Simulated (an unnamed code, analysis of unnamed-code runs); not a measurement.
# Ba2ZnF6 (I4/mmm): the host for defect calculations, part 3 of 3

Aim: the runs on the perfect crystal Ba2ZnF6 (I4/mmm) that a defect calculation needs first.

unnamed code; plane-wave PAW DFT, PBEsol; single point of the host's primitive cell on a dense mesh; PAW set soft_1 (the session's first sound run).

So far: The starting structure; Primitive cell on a dense mesh; Self-consistent run; Defect free supercell relaxed from its symmetric sites.

## 5. Defect free supercell relaxed from displaced atoms

This step: plane-wave PAW DFT, PBEsol; relaxation of the defect-free supercell from random displacements, a test of the host's stability; PAW set soft_1 (unnamed code).

The input, pristine.rattled/input.yaml:

```yaml
crystal:
  lattice:
    - [0.0, -8.2155958734, 0.0]
    - [12.3233938101, 0.0, 0.0]
    - [-2.0538989683, 2.0538989683, 7.9257012594]
  atoms:
    - { symbol: Ba, position: [0.4244202894, 0.2829468596, 0.6976811579] }
    - { symbol: Ba, position: [0.0755797106, 0.0503864737, 0.3023188421] }
    - { symbol: Zn, position: [0.25, 0.1666666667, 0.0] }
    - { symbol: F, position: [0.3111772528, 0.2074515018, 0.2447090109] }
    - { symbol: F, position: [0.1888227472, 0.1258818315, 0.7552909891] }
    - { symbol: F, position: [0.25, 0.0, 0.0] }
    - { symbol: F, position: [0.125, 0.25, 0.5] }
    - { symbol: F, position: [0.375, 0.0833333333, 0.5] }
    - { symbol: F, position: [0.0, 0.1666666667, 0.0] }
    - { symbol: Ba, position: [0.4244202894, 0.616280193, 0.6976811579] }
    - { symbol: Ba, position: [0.0755797106, 0.383719807, 0.3023188421] }
    - { symbol: Zn, position: [0.25, 0.5, 0.0] }
    - { symbol: F, position: [0.3111772528, 0.5407848352, 0.2447090109] }
    - { symbol: F, position: [0.1888227472, 0.4592151648, 0.7552909891] }
    - { symbol: F, position: [0.25, 0.3333333333, 0.0] }
    - { symbol: F, position: [0.125, 0.5833333333, 0.5] }
    - { symbol: F, position: [0.375, 0.4166666667, 0.5] }
    - { symbol: F, position: [0.0, 0.5, 0.0] }
    - { symbol: Ba, position: [0.4244202894, 0.9496135263, 0.6976811579] }
    - { symbol: Ba, position: [0.0755797106, 0.7170531404, 0.3023188421] }
    - { symbol: Zn, position: [0.25, 0.8333333333, 0.0] }
    - { symbol: F, position: [0.3111772528, 0.8741181685, 0.2447090109] }
    - { symbol: F, position: [0.1888227472, 0.7925484982, 0.7552909891] }
    - { symbol: F, position: [0.25, 0.6666666667, 0.0] }
    - { symbol: F, position: [0.125, 0.9166666667, 0.5] }
    - { symbol: F, position: [0.375, 0.75, 0.5] }
    - { symbol: F, position: [0.0, 0.8333333333, 0.0] }
    - { symbol: Ba, position: [0.9244202894, 0.2829468596, 0.6976811579] }
    - { symbol: Ba, position: [0.5755797106, 0.0503864737, 0.3023188421] }
    - { symbol: Zn, position: [0.75, 0.1666666667, 0.0] }
    - { symbol: F, position: [0.8111772528, 0.2074515018, 0.2447090109] }
    - { symbol: F, position: [0.6888227472, 0.1258818315, 0.7552909891] }
    - { symbol: F, position: [0.75, 0.0, 0.0] }
    - { symbol: F, position: [0.625, 0.25, 0.5] }
    - { symbol: F, position: [0.875, 0.0833333333, 0.5] }
    - { symbol: F, position: [0.5, 0.1666666667, 0.0] }
    - { symbol: Ba, position: [0.9244202894, 0.616280193, 0.6976811579] }
    - { symbol: Ba, position: [0.5755797106, 0.383719807, 0.3023188421] }
    - { symbol: Zn, position: [0.75, 0.5, 0.0] }
    - { symbol: F, position: [0.8111772528, 0.5407848352, 0.2447090109] }
    - { symbol: F, position: [0.6888227472, 0.4592151648, 0.7552909891] }
    - { symbol: F, position: [0.75, 0.3333333333, 0.0] }
    - { symbol: F, position: [0.625, 0.5833333333, 0.5] }
    - { symbol: F, position: [0.875, 0.4166666667, 0.5] }
    - { symbol: F, position: [0.5, 0.5, 0.0] }
    - { symbol: Ba, position: [0.9244202894, 0.9496135263, 0.6976811579] }
    - { symbol: Ba, position: [0.5755797106, 0.7170531404, 0.3023188421] }
    - { symbol: Zn, position: [0.75, 0.8333333333, 0.0] }
    - { symbol: F, position: [0.8111772528, 0.8741181685, 0.2447090109] }
    - { symbol: F, position: [0.6888227472, 0.7925484982, 0.7552909891] }
    - { symbol: F, position: [0.75, 0.6666666667, 0.0] }
    - { symbol: F, position: [0.625, 0.9166666667, 0.5] }
    - { symbol: F, position: [0.875, 0.75, 0.5] }
    - { symbol: F, position: [0.5, 0.8333333333, 0.0] }
basis:
  ecutwfc: 420
  xc_grid: 2
hamiltonian:
  xc: pbesol
  pseudopotentials: { kind: paw, paw: { folder: soft_1 }, xc_functional: pbe }
kpoints:
  mp_grid: { grid: [1, 1, 1] }
scf:
  occupations: { method: fermi_dirac, width: 0.01 }
  max_iter: 80
output:
  forces: true
relax:
  f_tol: 0.01
  max_steps: 120
  random_displacement: { amplitude: 0.08, seed: 3006 }
checkpoint:
  write: "../pristine.rattled.run"
  compress: false
  write_wavefunctions: false
  write_every: 100000
```

Run with:

```bash
dft run input.yaml --threads 4 --pin off --max-ram 7536MiB --backend cpu --events-out ev --progress --plain --runs-dir out
```

Numbers of over 12 decimals in the logs are rounded to 6 here.

The program printed:

```text
[...]
Crystal: 54 atoms, lattice volume = 802.430 Å³
Basis set: ecut = 420 eV, 15695 PW (Γ), exchange–correlation on 120×180×120 points (8 copies of the dense FFT grid, shifted against one another)
Bands: 276, of which v1, the nominal top of the filled ones, is band 222 counted from 1 (221 counted from 0)
Symmetry: 1 space group operations
k-points: 1
[...]
SCF iter   1: F=—  HF=-118994.256934 eV  |F-HF|=—  |Δ(HF+E_count)|=         —  Δρ=1.78e-1  dr2=2.07e2  ethr=3.10e-3  ⟨swp⟩=8.0  Hψ=1387  notcnv=0  defer=38
[...]
SCF iter  12: F=-118934.521197 eV  HF=-118934.521197 eV  |F-HF|=4.15e-8  |Δ(HF+E_count)|=   5.19e-7  Δρ=6.24e-6  dr2=4.39e-7  ethr=5.63e-10  ⟨swp⟩=4.0  Hψ=861  notcnv=0
SCF 1 converged in 12 iterations: F = -118934.521197 eV  dr2 = 4.39e-7
[...]
relax step   1: F+E_penalty+E_count = -118934.52119685 eV  Δ(F+E_penalty+E_count) = +0.000e0 eV  max|allowed force component| = 1.337e0 eV/Å  Δτ_max = 0.0000 Å  (12 SCF iters, dr2 threshold 2.50e-6 eV, accepted)
[...]
relax step   2: F+E_penalty+E_count = -118934.75596513 eV  Δ(F+E_penalty+E_count) = -2.348e-1 eV  max|allowed force component| = 9.951e-1 eV/Å  Δτ_max = 0.1987 Å  (7 SCF iters, dr2 threshold 1.00e-4 eV, accepted)
relax step   3: F+E_penalty+E_count = -118935.40024873 eV  Δ(F+E_penalty+E_count) = -6.443e-1 eV  max|allowed force component| = 1.916e-1 eV/Å  Δτ_max = 0.2000 Å  (7 SCF iters, dr2 threshold 6.19e-5 eV, accepted)
relax step   4: F+E_penalty+E_count = -118935.49497807 eV  Δ(F+E_penalty+E_count) = -9.473e-2 eV  max|allowed force component| = 6.950e-2 eV/Å  Δτ_max = 0.2000 Å  (8 SCF iters, dr2 threshold 2.29e-6 eV, accepted)
relax step   5: F+E_penalty+E_count = -118935.53973249 eV  Δ(F+E_penalty+E_count) = -4.475e-2 eV  max|allowed force component| = 6.413e-2 eV/Å  Δτ_max = 0.2000 Å  (8 SCF iters, dr2 threshold 3.02e-7 eV, accepted)
relax step   6: F+E_penalty+E_count = -118935.54845738 eV  Δ(F+E_penalty+E_count) = -8.725e-3 eV  max|allowed force component| = 7.050e-2 eV/Å  Δτ_max = 0.1529 Å  (8 SCF iters, dr2 threshold 5.41e-7 eV, accepted)
relax step   7: F+E_penalty+E_count = -118935.56957098 eV  Δ(F+E_penalty+E_count) = -2.111e-2 eV  max|allowed force component| = 1.415e-2 eV/Å  Δτ_max = 0.1002 Å  (7 SCF iters, dr2 threshold 4.23e-6 eV, accepted)
relax step   8: F+E_penalty+E_count = -118935.57170430 eV  Δ(F+E_penalty+E_count) = -2.133e-3 eV  max|allowed force component| = 5.081e-3 eV/Å  Δτ_max = 0.0402 Å  (7 SCF iters, accepted)
relax step   9: F+E_penalty+E_count = -118935.57105061 eV  Δ(F+E_penalty+E_count) = +6.537e-4 eV  max|allowed force component| = 4.731e-2 eV/Å  Δτ_max = 0.0636 Å  (7 SCF iters, rejected (line search))
relax step  10: F+E_penalty+E_count = -118935.57212440 eV  Δ(F+E_penalty+E_count) = -4.201e-4 eV  max|allowed force component| = 1.989e-2 eV/Å  Δτ_max = 0.0310 Å  (7 SCF iters, accepted)
relax step  11: F+E_penalty+E_count = -118935.57209490 eV  Δ(F+E_penalty+E_count) = +2.950e-5 eV  max|allowed force component| = 2.384e-2 eV/Å  Δτ_max = 0.0174 Å  (7 SCF iters, rejected (line search))
SCF iter   1: F=—  HF=-118935.572589 eV  |F-HF|=—  |Δ(HF+E_count)|=         —  Δρ=9.13e-4  dr2=2.91e-3  ethr=6.69e-6  ⟨swp⟩=3.0  Hψ=550  notcnv=0  defer=46
[...]
SCF iter   7: F=-118935.572388 eV  HF=-118935.572388 eV  |F-HF|=1.99e-9  |Δ(HF+E_count)|=   4.96e-8  Δρ=9.39e-7  dr2=3.62e-9  ethr=2.25e-11  ⟨swp⟩=4.0  Hψ=840  notcnv=0
SCF 12 converged in 7 iterations: F = -118935.572388 eV  dr2 = 3.62e-9
relax step  12: F+E_penalty+E_count = -118935.57238847 eV  Δ(F+E_penalty+E_count) = -2.641e-4 eV  max|allowed force component| = 1.278e-3 eV/Å  Δτ_max = 0.0086 Å  (7 SCF iters, accepted)
SCF converged after 7 iterations
Free energy (F): -118935.572388 eV
[...]
Internal energy: -118935.572388 eV  (E = F + TS)
E sigma→0 (E₀):  -118935.572388 eV
Fermi energy:    8.051516 eV
[...]
--- Forces (eV/Å), atoms counted from 1 ---
  atom   1  Ba    -0.00025614    -0.00038281     0.00011970
  atom   2  Ba     0.00024290     0.00006968    -0.00080825
  atom   3  Zn     0.00031804     0.00011152    -0.00001994
  atom   4  F      0.00037902    -0.00047294     0.00071507
  atom   5  F     -0.00051528     0.00010740    -0.00035285
  atom   6  F     -0.00017320     0.00006067    -0.00026700
  atom   7  F      0.00001401    -0.00016975    -0.00028503
  atom   8  F     -0.00011474    -0.00012181     0.00014873
  atom   9  F     -0.00040137     0.00087508    -0.00006219
  atom  10  Ba     0.00127857     0.00054299    -0.00018130
  atom  11  Ba    -0.00066175     0.00080666    -0.00024976
  atom  12  Zn    -0.00045555    -0.00025714    -0.00083549
  atom  13  F     -0.00032205    -0.00000302     0.00038695
  atom  14  F      0.00038492     0.00023839    -0.00045053
  atom  15  F     -0.00042505     0.00007249    -0.00028183
  atom  16  F      0.00057978     0.00006156     0.00014723
  atom  17  F      0.00071863    -0.00005721     0.00108837
  atom  18  F      0.00038254     0.00101657     0.00015305
  atom  19  Ba     0.00002088     0.00024907    -0.00040771
  atom  20  Ba     0.00008989     0.00030634    -0.00017356
  atom  21  Zn     0.00006981     0.00026419     0.00043918
  atom  22  F     -0.00035952    -0.00006180     0.00058593
  atom  23  F      0.00000708    -0.00000077    -0.00013589
  atom  24  F      0.00027891    -0.00001912     0.00016184
  atom  25  F     -0.00094587     0.00056545     0.00011802
  atom  26  F     -0.00009369    -0.00029118    -0.00060817
  atom  27  F     -0.00016663     0.00043100    -0.00036197
  atom  28  Ba     0.00052385    -0.00001924     0.00031893
  atom  29  Ba     0.00030714    -0.00017638     0.00004364
  atom  30  Zn     0.00012324    -0.00101727     0.00041571
  atom  31  F      0.00016516     0.00040497    -0.00037867
  atom  32  F     -0.00021428    -0.00017589     0.00052343
  atom  33  F     -0.00058383     0.00000259     0.00007503
  atom  34  F     -0.00019346    -0.00040446    -0.00021672
  atom  35  F     -0.00042399    -0.00005482     0.00005842
  atom  36  F      0.00054951    -0.00050105    -0.00021572
  atom  37  Ba    -0.00066373    -0.00082273    -0.00049467
  atom  38  Ba     0.00012567    -0.00038333     0.00017434
  atom  39  Zn    -0.00012480     0.00018497    -0.00034420
  atom  40  F      0.00035300     0.00044367    -0.00043583
  atom  41  F      0.00049500    -0.00028613     0.00057861
  atom  42  F     -0.00027230    -0.00013551     0.00018939
  atom  43  F      0.00019905    -0.00021307     0.00102547
  atom  44  F      0.00089538     0.00024367     0.00056766
  atom  45  F     -0.00028494    -0.00034363    -0.00032054
  atom  46  Ba     0.00007246    -0.00004051    -0.00020149
  atom  47  Ba    -0.00114371    -0.00038289    -0.00019873
  atom  48  Zn     0.00089242    -0.00029151    -0.00029256
  atom  49  F     -0.00049049    -0.00004071     0.00011250
  atom  50  F      0.00007888     0.00034702     0.00043428
  atom  51  F      0.00016933    -0.00000275    -0.00027405
  atom  52  F     -0.00033137    -0.00016718    -0.00055401
  atom  53  F      0.00029626     0.00009574     0.00021195
  atom  54  F     -0.00038968    -0.00021241     0.00061810
  max |Σ_I F_I| component: 7.32e-6 eV/Å
--- Relaxed structure (12 steps of the walk, 10 accepted, 0 SCFs on fresh bases) ---
  F+E_penalty+E_count = -118935.57238847 eV   max|allowed force component| = 1.278e-3 eV/Å
  atoms:
    - { symbol: Ba, position: [0.423139, 0.283473, 0.693514] }
    - { symbol: Ba, position: [0.076331, 0.052423, 0.306769] }
    - { symbol: Zn, position: [0.253710, 0.167373, -0.001336] }
    - { symbol: F, position: [0.266084, 0.211168, 0.235438] }
    - { symbol: F, position: [0.221862, 0.122115, 0.758752] }
    - { symbol: F, position: [0.284612, -4.3520086979796755e-5, 0.005679] }
    - { symbol: F, position: [0.123074, 0.253119, 0.511707] }
    - { symbol: F, position: [0.375106, 0.083114, 0.490526] }
    - { symbol: F, position: [-0.013041, 0.159629, -0.050124] }
    - { symbol: Ba, position: [0.423052, 0.616092, 0.695432] }
    - { symbol: Ba, position: [0.071980, 0.384997, 0.304297] }
    - { symbol: Zn, position: [0.246318, 0.501980, -0.003181] }
    - { symbol: F, position: [0.310795, 0.541564, 0.239518] }
    - { symbol: F, position: [0.186373, 0.466762, 0.754448] }
    - { symbol: F, position: [0.283951, 0.334284, -0.011022] }
    - { symbol: F, position: [0.124663, 0.584801, 0.496487] }
    - { symbol: F, position: [0.373231, 0.416663, 0.496679] }
    - { symbol: F, position: [-0.001061, 0.465243, -0.000721] }
    - { symbol: Ba, position: [0.425341, 0.950379, 0.695812] }
    - { symbol: Ba, position: [0.076486, 0.718070, 0.300998] }
    - { symbol: Zn, position: [0.248509, 0.832815, 0.000511] }
    - { symbol: F, position: [0.321213, 0.868906, 0.243100] }
    - { symbol: F, position: [0.182192, 0.793987, 0.757689] }
    - { symbol: F, position: [0.192367, 0.667837, -0.000675] }
    - { symbol: F, position: [0.123503, 0.916397, 0.498065] }
    - { symbol: F, position: [0.375849, 0.751173, 0.502073] }
    - { symbol: F, position: [0.002781, 0.870760, 0.011526] }
    - { symbol: Ba, position: [0.917204, 0.285637, 0.697228] }
    - { symbol: Ba, position: [0.577631, 0.047854, 0.298039] }
    - { symbol: Zn, position: [0.744577, 0.167368, -0.001545] }
    - { symbol: F, position: [0.847006, 0.201934, 0.236331] }
    - { symbol: F, position: [0.659501, 0.133546, 0.757721] }
    - { symbol: F, position: [0.712370, -0.002567, -0.014178] }
    - { symbol: F, position: [0.621520, 0.248995, 0.485160] }
    - { symbol: F, position: [0.875920, 0.085149, 0.508382] }
    - { symbol: F, position: [0.514271, 0.176759, 0.059088] }
    - { symbol: Ba, position: [0.922641, 0.616606, 0.693639] }
    - { symbol: Ba, position: [0.569859, 0.386117, 0.294600] }
    - { symbol: Zn, position: [0.750934, 0.502427, 3.5316091266308095e-5] }
    - { symbol: F, position: [0.808050, 0.544048, 0.242772] }
    - { symbol: F, position: [0.687563, 0.459587, 0.756738] }
    - { symbol: F, position: [0.717232, 0.336521, 0.005151] }
    - { symbol: F, position: [0.622021, 0.583659, 0.497611] }
    - { symbol: F, position: [0.869159, 0.416904, 0.496502] }
    - { symbol: F, position: [0.499114, 0.533979, -0.001482] }
    - { symbol: Ba, position: [0.926824, 0.948563, 0.700049] }
    - { symbol: Ba, position: [0.575906, 0.718514, 0.303061] }
    - { symbol: Zn, position: [0.751528, 0.832406, -0.002127] }
    - { symbol: F, position: [0.800560, 0.876153, 0.240442] }
    - { symbol: F, position: [0.698416, 0.788730, 0.755586] }
    - { symbol: F, position: [0.805648, 0.667466, 0.001253] }
    - { symbol: F, position: [0.629137, 0.918161, 0.504358] }
    - { symbol: F, position: [0.875043, 0.750980, 0.497907] }
    - { symbol: F, position: [0.497880, 0.799985, -0.010658] }
```

The job ended after 61 s (4 threads of Arm Neoverse V1, shared host; peak memory 1 GiB; 3.9 min of CPU time).

Relaxation path:

| step | energy less that of the first step (eV) | largest force component (eV/Å) |
| --- | --- | --- |
| 1 | 0.0000 | 1.3374 |
| 2 | -0.2348 | 0.9951 |
| 3 | -0.8791 | 0.1916 |
| 4 | -0.9738 | 0.0695 |
| 5 | -1.0185 | 0.0641 |
| 6 | -1.0273 | 0.0705 |
| 7 | -1.0484 | 0.0142 |
| 8 | -1.0505 | 0.0051 |
| 9 | -1.0499 | 0.0473 |
| 10 | -1.0509 | 0.0199 |
| 11 | -1.0509 | 0.0238 |
| 12 | -1.0512 | 0.0013 |

Relaxation steps 9, 11 were tried and not accepted.

The atoms that moved most (Å, from the sites as typed, ahead of the random displacement, the mean shift of all atoms taken out):

| atom | dx | dy | dz | length |
| --- | --- | --- | --- | --- |
| F36 | -0.009 | 0.000 | 0.478 | 0.478 |
| F24 | 0.004 | 0.468 | 0.004 | 0.468 |
| F51 | -0.005 | -0.459 | 0.020 | 0.459 |
| F18 | -0.439 | 0.003 | 0.004 | 0.439 |
| F27 | 0.426 | -0.003 | 0.101 | 0.438 |
| F45 | 0.410 | 0.000 | -0.002 | 0.410 |
| F54 | -0.401 | -0.009 | -0.075 | 0.408 |
| F9 | 0.004 | 0.000 | -0.388 | 0.388 |

The relaxation ends 19 meV an atom lower than the displaced start, with a largest force component of 0.0013 eV/Å.

## 6. Outcome

```json
{
 "supercell relaxed in its symmetry less the displaced and relaxed one": "0.185 eV",
 "energy an atom at the zone centre alone less that on the dense mesh": "0.000 eV"
}
```

Step 4: First to last step the energy falls by 0.001 eV; the largest move, 0.006 Å, is that of F17 and 11 other atoms alike. Step 5: The energy fell by 1.051 eV from the randomly displaced start; against the sites as typed, F36 ends farthest off, by 0.48 Å, once the mean shift is taken out. The symmetric structure is not the lowest in this supercell: displaced atoms fall into a lower one. All at zero temperature.

[Logs are printed without paths, hosts, clocks, repeated set-up lines and the standing remarks that a program may print on its own settings, such as how far it seeks lower states.]

[Hosts, paths, dates, database ids (printed as entryN), source tags and the programs' standing remarks are cut or masked in the printed files.]

[Runs of the host that timed out are not shown.]

[For some hosts the program warned that the k-mesh of the response run may be too coarse for force constants and the static dielectric constant; such warnings are not always shown.]
